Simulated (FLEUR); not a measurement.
## MnAs: cost and accuracy of all numerical settings together

Aim: see how far the moments and order energies of MnAs move with all numerical settings together, and what each rung costs.

Main program and level: FLEUR MaX-R8.1; PBE; all-electron FLAPW, Dirac cores, scalar-relativistic bands.

The database entry behind the starting cell differs from later determinations by our own check (0.1 to 0.3 % short, probably kX units), so it need not match the best structure at ambient conditions.

## Step 1: The structure

Symmetry: P6_3/mmc, No. 194, hexagonal system. Conventional cell: a = 3.710 Å, b = 3.710 Å, c = 5.691 Å, α = 90.00°, β = 90.00°, γ = 120.00°. Nearest to Mn lie 6 As at 2.57 Å and 2 Mn at 2.85 Å. As has 6 Mn at 2.57 Å nearest. Farther neighbours are not listed.

Structure file:

```cif
data_structure
_symmetry_space_group_name_H-M 'P6_3/mmc'
_symmetry_Int_Tables_number 194
_cell_length_a 3.7100
_cell_length_b 3.7100
_cell_length_c 5.6910
_cell_angle_alpha 90.000
_cell_angle_beta 90.000
_cell_angle_gamma 120.000
_cell_volume 67.84
loop_
_atom_site_label
_atom_site_type_symbol
_atom_site_symmetry_multiplicity
_atom_site_Wyckoff_symbol
_atom_site_fract_x
_atom_site_fract_y
_atom_site_fract_z
_atom_site_occupancy
Mn1 Mn 2 a 0.00000 0.00000 0.00000 1
As1 As 2 c 0.33333 0.66667 0.25000 1
```

## Step 2: Rung 1 (Kmax 2.34 1/bohr, mesh 4×4×2), start ferro ++

Kmax, the angular cutoffs and the mesh rise along the ladder, not all at every rung.

inpgen writes inp.xml from crystal.txt; cutoffs, mixing, functional, smearing and local orbitals are then set in the file. The k list default-1 (kpts.xml, not shown) is a Γ-centred 4×4×2 mesh; where the ranks do not divide the number of points, some are split in two of half the weight.

File inp.xml:

```
<?xml version="1.0" encoding="UTF-8" standalone="no"?>
<fleurInput fleurInputVersion="0.39">
   <comment>
      MnAs
   </comment>
   <calculationSetup>
      <cutoffs Kmax="2.34" Gmax="7.0" GmaxXC="7.0" numbands="0"/>
      <scfLoop itmax="90" minDistance="0.00002" maxIterBroyd="15" imix="Anderson" alpha="0.05" precondParam="0.0" spinf="2.0" sdNocoIR="T"/>
      <coreElectrons ctail="T" frcor="F" kcrel="0" coretail_lmax="0"/>
      <xcFunctional name="pbe" relativisticCorrections="F"/>
      <magnetism jspins="2"/>
      <soc l_soc="F" theta="0.0" phi="0.0" spav="F"/>
      <expertModes spex="0" secvar="F"/>
      <geometryOptimization l_f="F" forcealpha="1.0" forcemix="BFGS" epsdisp="0.00001" epsforce="0.00001"/>
      <ldaU l_linMix="F" mixParam="0.05" spinf="1.0"/>
   </calculationSetup>
   <cell>
      <bzIntegration valenceElectrons="60.0" mode="hist" fermiSmearingEnergy="0.00293995">
         <kPointListSelection listName="default-1"/>
         <xi:include xmlns:xi="http://www.w3.org/2001/XInclude" href="kpts.xml"> </xi:include>
      </bzIntegration>
      <xi:include xmlns:xi="http://www.w3.org/2001/XInclude" href="sym.xml"> </xi:include>
      <bulkLattice scale="1.0">
         <bravaisMatrix>
            <row-1>    7.0108839222282047     0.0000000000188973     0.0000000000000000</row-1>
            <row-2>   -3.5054419611141023     6.0716035796279417     0.0000000000000000</row-2>
            <row-3>    0.0000000000000000     0.0000000000000000    10.7544313750985996</row-3>
         </bravaisMatrix>
      </bulkLattice>
   </cell>
   <atomSpecies>
      <species name="Manganese 3.501" element="Mn" atomicNumber="25">
         <mtSphere radius="2.37" gridPoints="783" logIncrement="0.016"/>
         <atomicCutoffs lmax="6" lnonsphr="4"/>
         <electronConfig flipSpins="F">
            <coreConfig>(1s1/2) (2s1/2) (2p1/2) (2p3/2)</coreConfig>
            <valenceConfig>(3s1/2) (3p1/2) (3p3/2) (4s1/2) (3d3/2) (3d5/2)</valenceConfig>
            <stateOccupation state="(3d3/2)" spinUp="1.2505" spinDown="0.7495"/>
            <stateOccupation state="(3d5/2)" spinUp="3.0" spinDown="0.0"/>
         </electronConfig>
         <energyParameters s="4" p="4" d="3" f="4"/>
         <lo type="SCLO" l="0" n="3" eDeriv="0"/>
         <lo type="SCLO" l="1" n="3" eDeriv="0"/>
      </species>
      <species name="Arsenic (As)" element="As" atomicNumber="33">
         <mtSphere radius="2.37" gridPoints="783" logIncrement="0.016"/>
         <atomicCutoffs lmax="6" lnonsphr="4"/>
         <electronConfig flipSpins="F">
            <coreConfig>(1s1/2) (2s1/2) (2p1/2) (2p3/2) (3s1/2) (3p1/2) (3p3/2)</coreConfig>
            <valenceConfig>(4s1/2) (3d3/2) (3d5/2) (4p1/2) (4p3/2)</valenceConfig>
            <stateOccupation state="(4p1/2)" spinUp="0.500000" spinDown="0.500000"/>
            <stateOccupation state="(4p3/2)" spinUp="1.000000" spinDown="1.000000"/>
         </electronConfig>
         <energyParameters s="4" p="4" d="3" f="4"/>
      </species>
   </atomSpecies>
   <atomGroups>
      <atomGroup species="Manganese 3.501">
         <relPos label="                   1">.0000000000 .0000000000 .0000000000</relPos>
         <relPos label="                   2">.0000000000 .0000000000 1.000/2.000</relPos>
         <force calculate="T" relaxXYZ="TTT"/>
      </atomGroup>
      <atomGroup species="Arsenic (As)">
         <relPos label="                   3">1.000/3.000 -1.000/3.000 1.000/4.000</relPos>
         <relPos label="                   4">-1.000/3.000 1.000/3.000 -1.000/4.000</relPos>
         <force calculate="T" relaxXYZ="TTT"/>
      </atomGroup>
   </atomGroups>
   <output dos="F" band="F" slice="F">
      <bandDOS minEnergy="-.5*Htr" maxEnergy="0.5*Htr" sigma="0.015" storeEVData="T"/>
      <plotting iplot="0" polar="F">
         <plot TwoD="T" vec1="  1.0  0.0  0.0" vec2="  0.0  1.0  0.0" vec3="  0.0  0.0  1.0" zero="  0.0  0.0  0.0" file="plot"/>
      </plotting>
      <moessbauerParams electricFieldGradient="F" isomerShift="F" coreHyperfine="F" valenceHyperfine="F"/>
   </output>
</fleurInput>
```

File crystal.txt:

```
MnAs
&input film=F cartesian=F /
3.70999999998  0.00000000001  0.00000000000
-1.85499999999  3.21295424802  0.00000000000
0.00000000000  0.00000000000  5.69100000000
1.8897261246
1.0 1.0 1.0

4
25 0.00000000000  0.00000000000  0.00000000000 : 3.501
25 0.00000000000  0.00000000000  0.50000000000 : 3.501
33 0.33333333333  0.66666666667  0.25000000000
33 0.66666666667  0.33333333333  0.75000000000

&kpt div1=4 div2=4 div3=2 gamma=T /
```

Launch:

```console
$ OMP_NUM_THREADS=1 inpgen -f crystal.txt > inpgen.log  # inp.xml is then edited as shown
$ OMP_NUM_THREADS=1 mpirun -n 4 fleur_MPI > fleur.log
```

What it wrote:

```text
Welcome to FLEUR        (www.flapw.de)
      MaX-Release 8.1          (www.max-centre.eu)

 ========== k-point set info ==========
 Selected k-point list: default-1
 k-point list type: mesh
 4 x 4 x 2
 Number of k points: 8

 ------------Calculation Setup---------------------------
 Number of MPI-tasks      :            4
 Number of PE/node        :            4
 Number of OMP-threads    :            1
 k-points in parallel     :            4
 pe's per k-point         :            1
 No of k-point loops      :            2
 Eigenvalue solver        :       lapack
 Number of basis functions:          140
 Approximate size of matrices (H+S) per k-point:         0.000 GB
 --------------------------------------------------------
 Iteration:     1   Distance:      16.18472209 me/bohr^3
 Iteration:     2   Distance:      13.31256488 me/bohr^3
 Iteration:     3   Distance:       8.24413628 me/bohr^3
 Iteration:     4   Distance:       5.29974552 me/bohr^3
 Iteration:     5   Distance:       3.99584400 me/bohr^3
 Iteration:     6   Distance:       1.23864496 me/bohr^3
 Iteration:     7   Distance:       1.14424029 me/bohr^3
 Iteration:     8   Distance:       0.68580943 me/bohr^3
 Iteration:     9   Distance:       0.58331318 me/bohr^3
 Iteration:    10   Distance:       0.18616500 me/bohr^3
 Iteration:    11   Distance:       0.10845110 me/bohr^3
 Iteration:    12   Distance:       0.10814754 me/bohr^3
 Iteration:    13   Distance:       0.02015106 me/bohr^3
 Iteration:    14   Distance:       0.00333950 me/bohr^3
 Iteration:    15   Distance:       0.00329214 me/bohr^3
 Iteration:    16   Distance:       0.00282105 me/bohr^3
 Iteration:    17   Distance:       0.00231499 me/bohr^3
 Iteration:    18   Distance:       0.00055522 me/bohr^3
 Iteration:    19   Distance:       0.00029803 me/bohr^3
 Iteration:    20   Distance:       0.00007828 me/bohr^3
 Iteration:    21   Distance:       0.00007085 me/bohr^3
 Iteration:    22   Distance:       0.00002979 me/bohr^3
 Iteration:    23   Distance:       0.00000563 me/bohr^3

 ********************************************************************
 Run finished successfully
 Stop message:
   all done
 ********************************************************************

--- out.xml (last complete iteration) ---
<iteration numberForCurrentRun="   23" overallNumber="   23">
         [... left out ...]
         <bandgap value="0.0344898095" units="eV"/>
         <sumValenceSingleParticleEnergies value="-49.3534379021" units="Htr"/>
         <FermiEnergy value="0.2624308754" units="Htr"/>
         <valenceDensity>
            <mtCharges spin="1">
               <mtCharge atomType="1" total="8.2775779" s="1.1661343" p="3.1497829" d="3.9440514" f="0.0118071"/>
               <mtCharge atomType="2" total="6.5982910" s="0.7227385" p="0.8618154" d="4.9832808" f="0.0166049"/>
            </mtCharges>
            <mtCharges spin="2">
               <mtCharge atomType="1" total="5.4067590" s="1.1273512" p="3.1300106" d="1.1347106" f="0.0104076"/>
               <mtCharge atomType="2" total="6.7454766" s="0.7144160" p="1.0433758" d="4.9764813" f="0.0067066"/>
            </mtCharges>
            <spinDependentCharge spin="1" total="32.9254751" interstitial="3.1737373" mtSpheres="29.7517379"/>
            <spinDependentCharge spin="2" total="27.0745249" interstitial="2.7700536" mtSpheres="24.3044712"/>
            <totalCharge value="60.0000000000"/>
         </valenceDensity>
         [... left out ...]
         <magneticMomentsInMTSpheres units="muBohr">
            <globalMagMoment atomType="1" vec="0.00000   0.00000   2.87082"/>
            <localMagMoment atomType="1" vec="0.00000   0.00000   2.87082"/>
            <globalMagMoment atomType="2" vec="0.00000   0.00000  -0.14718"/>
            <localMagMoment atomType="2" vec="0.00000   0.00000  -0.14718"/>
         </magneticMomentsInMTSpheres>
         [... left out ...]
         <totalEnergy value="    -6838.8611827277" units="Htr">
            <sumOfEigenvalues value="    -3962.4288518062">
               <coreElectrons value="-3913.0754139040"/>
               <valenceElectrons value="-49.3534379021"/>
            </sumOfEigenvalues>
            <densityCoulombPotentialIntegral value="-10578.3035599423"/>
            <densityEffectivePotentialIntegral value="-10931.8551956090"/>
            <chargeDenXCDenIntegral value="-272.0327574267"/>
            <FockExchangeEnergyValence value="0.0000000000"/>
            <FockExchangeEnergyCore value="0.0000000000"/>
         [... left out ...]
            <tkbTimesEntropy value="0.0030172010"/>
            <freeEnergy value="-6838.8641999287"/>
            <extrapolationTo0K value="-6838.8626913282"/>
         </totalEnergy>
         <densityConvergence units="me/bohr^3">
            <chargeDensity spin="1" distance="0.0000032184"/>
            <chargeDensity spin="2" distance="0.0000043058"/>
            <overallChargeDensity distance="0.0000051044"/>
            <spinDensity distance="0.0000056339"/>
         </densityConvergence>
      </iteration>
```

The job ended after 5.5 s (4 MPI ranks of Arm Neoverse V1, shared host; peak memory 0.17 GiB).

Spin moment in the muffin-tin sphere by atom:

```tsv
atom	spin moment in the muffin-tin sphere (μB)
Mn1	2.87
Mn2	2.87
As3	-0.15
As4	-0.15
```

This step gave:

* free energy: -186094.9752 eV
* program's band gap on this mesh (in a metal only a level spacing): 0.03449 eV
* magnetization: 5.851 μB
* final state: ferromagnetic, with opposed induced moments

After 23 cycles the largest moment stands at 2.87 μB.

## Step 3: Rung 1 (Kmax 2.34 1/bohr, mesh 4×4×2), start antiferro +-

The second start gives the energy difference between the two end states, the quantity that is followed up the ladder.

inp.xml, as its differences from that of step 2:

```diff
@@ -44,2 +44,15 @@
       </species>
+      <species name="Manganese -3.501" element="Mn" atomicNumber="25">
+         <mtSphere radius="2.37" gridPoints="783" logIncrement="0.016"/>
+         <atomicCutoffs lmax="6" lnonsphr="4"/>
+         <electronConfig flipSpins="F">
+            <coreConfig>(1s1/2) (2s1/2) (2p1/2) (2p3/2)</coreConfig>
+            <valenceConfig>(3s1/2) (3p1/2) (3p3/2) (4s1/2) (3d3/2) (3d5/2)</valenceConfig>
+            <stateOccupation state="(3d3/2)" spinUp="0.7495" spinDown="1.2505"/>
+            <stateOccupation state="(3d5/2)" spinUp="0.0" spinDown="3.0"/>
+         </electronConfig>
+         <energyParameters s="4" p="4" d="3" f="4"/>
+         <lo type="SCLO" l="0" n="3" eDeriv="0"/>
+         <lo type="SCLO" l="1" n="3" eDeriv="0"/>
+      </species>
       <species name="Arsenic (As)" element="As" atomicNumber="33">
@@ -59,2 +72,5 @@
          <relPos label="                   1">.0000000000 .0000000000 .0000000000</relPos>
+         <force calculate="T" relaxXYZ="TTT"/>
+      </atomGroup>
+      <atomGroup species="Manganese -3.501">
          <relPos label="                   2">.0000000000 .0000000000 1.000/2.000</relPos>
```

crystal.txt, as its differences from that of step 2:

```diff
@@ -10,3 +10,3 @@
 25 0.00000000000  0.00000000000  0.00000000000 : 3.501
-25 0.00000000000  0.00000000000  0.50000000000 : 3.501
+25 0.00000000000  0.00000000000  0.50000000000 : -3.501
 33 0.33333333333  0.66666666667  0.25000000000
```

What it wrote:

```text
[banner, memory and clock lines left out]
Welcome to FLEUR        (www.flapw.de)
      MaX-Release 8.1          (www.max-centre.eu)

 ========== k-point set info ==========
 Selected k-point list: default-1
 k-point list type: mesh
 4 x 4 x 2
 Number of k points: 8

 [... set-up left out ...]
 Iteration:     1   Distance:      15.75419063 me/bohr^3
 Iteration:     2   Distance:      13.13680323 me/bohr^3
 Iteration:     3   Distance:       7.81637317 me/bohr^3
 Iteration:     4   Distance:       6.24333788 me/bohr^3
 Iteration:     5   Distance:       4.71521142 me/bohr^3
 Iteration:     6   Distance:       1.33533869 me/bohr^3
 Iteration:     7   Distance:       1.14589010 me/bohr^3
 Iteration:     8   Distance:       0.85055673 me/bohr^3
[... lines left out ...]
 Iteration:    18   Distance:       0.00051871 me/bohr^3
 Iteration:    19   Distance:       0.00012912 me/bohr^3
 Iteration:    20   Distance:       0.00010557 me/bohr^3
 Iteration:    21   Distance:       0.00002506 me/bohr^3
 Iteration:    22   Distance:       0.00002508 me/bohr^3
 Iteration:    23   Distance:       0.00000575 me/bohr^3

 ********************************************************************
 Run finished successfully
 Stop message:
   all done
 ********************************************************************

--- out.xml (last complete iteration) ---
<iteration numberForCurrentRun="   23" overallNumber="   23">
         [... left out ...]
         <bandgap value="-0.0000000001" units="eV"/>
         <sumValenceSingleParticleEnergies value="-49.2609354487" units="Htr"/>
         <FermiEnergy value="0.2572228734" units="Htr"/>
         [... left out ...]
         <magneticMomentsInMTSpheres units="muBohr">
            <globalMagMoment atomType="1" vec="0.00000   0.00000   2.97181"/>
            <globalMagMoment atomType="2" vec="0.00000   0.00000  -2.97181"/>
            <globalMagMoment atomType="3" vec="0.00000   0.00000   0.00000"/>
         </magneticMomentsInMTSpheres>
         [... left out ...]
         <totalEnergy value="    -6838.8552919885" units="Htr">
            <sumOfEigenvalues value="    -3962.1543068353">
               <coreElectrons value="-3912.8933713867"/>
               <valenceElectrons value="-49.2609354487"/>
            </sumOfEigenvalues>
         [... left out ...]
            <freeEnergy value="-6838.8572152800"/>
            <extrapolationTo0K value="-6838.8562536343"/>
         </totalEnergy>
         <densityConvergence units="me/bohr^3">
            <chargeDensity spin="1" distance="0.0000036741"/>
            <chargeDensity spin="2" distance="0.0000036743"/>
            <overallChargeDensity distance="0.0000057462"/>
            <spinDensity distance="0.0000045805"/>
         </densityConvergence>
      </iteration>
```

Wall time 6 s (4 MPI ranks); peak memory 0.21 GiB.

Spin moment in the muffin-tin sphere by atom:

```tsv
atom	spin moment in the muffin-tin sphere (μB)
Mn1	2.97
Mn2	-2.97
As3	0.00
As4	0.00
```

Read from the output:

- free energy: -186094.7852 eV
- magnetization: 0 μB
- final state: antiferromagnetic

This start lies +95.0 meV a seeded atom from the first; its largest moment is 2.97 μB.

## Step 4: Rung 2 (Kmax 2.88 1/bohr, mesh 6×6×6), start ferro ++

The k list default-1 (kpts.xml, not shown) is a Γ-centred 6×6×6 mesh.

inp.xml, as its differences from that of step 3:

```diff
@@ -6,3 +6,3 @@
    <calculationSetup>
-      <cutoffs Kmax="2.34" Gmax="7.0" GmaxXC="7.0" numbands="0"/>
+      <cutoffs Kmax="2.88" Gmax="8.6" GmaxXC="8.6" numbands="0"/>
       <scfLoop itmax="90" minDistance="0.00002" maxIterBroyd="15" imix="Anderson" alpha="0.05" precondParam="0.0" spinf="2.0" sdNocoIR="T"/>
@@ -33,3 +33,3 @@
          <mtSphere radius="2.37" gridPoints="783" logIncrement="0.016"/>
-         <atomicCutoffs lmax="6" lnonsphr="4"/>
+         <atomicCutoffs lmax="6" lnonsphr="6"/>
          <electronConfig flipSpins="F">
@@ -44,18 +44,5 @@
       </species>
-      <species name="Manganese -3.501" element="Mn" atomicNumber="25">
-         <mtSphere radius="2.37" gridPoints="783" logIncrement="0.016"/>
-         <atomicCutoffs lmax="6" lnonsphr="4"/>
-         <electronConfig flipSpins="F">
-            <coreConfig>(1s1/2) (2s1/2) (2p1/2) (2p3/2)</coreConfig>
-            <valenceConfig>(3s1/2) (3p1/2) (3p3/2) (4s1/2) (3d3/2) (3d5/2)</valenceConfig>
-            <stateOccupation state="(3d3/2)" spinUp="0.7495" spinDown="1.2505"/>
-            <stateOccupation state="(3d5/2)" spinUp="0.0" spinDown="3.0"/>
-         </electronConfig>
-         <energyParameters s="4" p="4" d="3" f="4"/>
-         <lo type="SCLO" l="0" n="3" eDeriv="0"/>
-         <lo type="SCLO" l="1" n="3" eDeriv="0"/>
-      </species>
       <species name="Arsenic (As)" element="As" atomicNumber="33">
          <mtSphere radius="2.37" gridPoints="783" logIncrement="0.016"/>
-         <atomicCutoffs lmax="6" lnonsphr="4"/>
+         <atomicCutoffs lmax="6" lnonsphr="6"/>
          <electronConfig flipSpins="F">
@@ -72,5 +59,2 @@
          <relPos label="                   1">.0000000000 .0000000000 .0000000000</relPos>
-         <force calculate="T" relaxXYZ="TTT"/>
-      </atomGroup>
-      <atomGroup species="Manganese -3.501">
          <relPos label="                   2">.0000000000 .0000000000 1.000/2.000</relPos>
```

crystal.txt, as its differences from that of step 3:

```diff
@@ -10,3 +10,3 @@
 25 0.00000000000  0.00000000000  0.00000000000 : 3.501
-25 0.00000000000  0.00000000000  0.50000000000 : -3.501
+25 0.00000000000  0.00000000000  0.50000000000 : 3.501
 33 0.33333333333  0.66666666667  0.25000000000
@@ -14,2 +14,2 @@
 
-&kpt div1=4 div2=4 div3=2 gamma=T /
+&kpt div1=6 div2=6 div3=6 gamma=T /
```

What it wrote:

```text
[banner, memory and clock lines left out]
Welcome to FLEUR        (www.flapw.de)
      MaX-Release 8.1          (www.max-centre.eu)

 ========== k-point set info ==========
 Selected k-point list: default-1
 k-point list type: mesh
 6 x 6 x 6
 Number of k points: 28

 [... set-up left out ...]
 Iteration:     1   Distance:       6.99356352 me/bohr^3
 Iteration:     2   Distance:       6.29257868 me/bohr^3
 Iteration:     3   Distance:       4.81159489 me/bohr^3
 Iteration:     4   Distance:       2.33570223 me/bohr^3
 Iteration:     5   Distance:       2.08757496 me/bohr^3
[...]
<sumOfEigenvalues value="    -3954.5320525597">
               <coreElectrons value="-3908.1613627513"/>
               <valenceElectrons value="-46.3706898084"/>
            </sumOfEigenvalues>
         [... left out ...]
            <freeEnergy value="-6839.4162464168"/>
            <extrapolationTo0K value="-6839.4153896033"/>
         </totalEnergy>
         <densityConvergence units="me/bohr^3">
            <chargeDensity spin="1" distance="0.0000027890"/>
            <chargeDensity spin="2" distance="0.0000041494"/>
            <overallChargeDensity distance="0.0000054704"/>
            <spinDensity distance="0.0000044796"/>
         </densityConvergence>
      </iteration>
```

The job ended after 11 s (4 MPI ranks; peak memory 0.18 GiB; 44 s of CPU time).

This step gave:

```
free energy                                                       : -186109.9972 eV
program's band gap on this mesh (in a metal only a level spacing) : 0.02120 eV
magnetization                                                     : 6.616 μB
final state                                                       : ferromagnetic, with opposed induced moments
largest moment                                                    : 3.358 μB
```

The largest moment moves by +0.49 μB from rung 1, at 2.0 times its CPU time.

(Continued in part 2 of 3.)

[Logs and program files are shortened in this print: banners, set-up blocks, solver, clock and traceback lines can be left out without a mark of their own.]

[Logs are printed without paths, hosts, clocks, repeated set-up lines and the standing remarks that a program may print on its own settings, such as how far it seeks lower states.]

[Hosts, paths, dates, database ids (printed as entryN), source tags and the programs' standing remarks are cut or masked in the printed files.]

[Where a cell is said to come from a database of computed structures, the database is the Materials Project.]
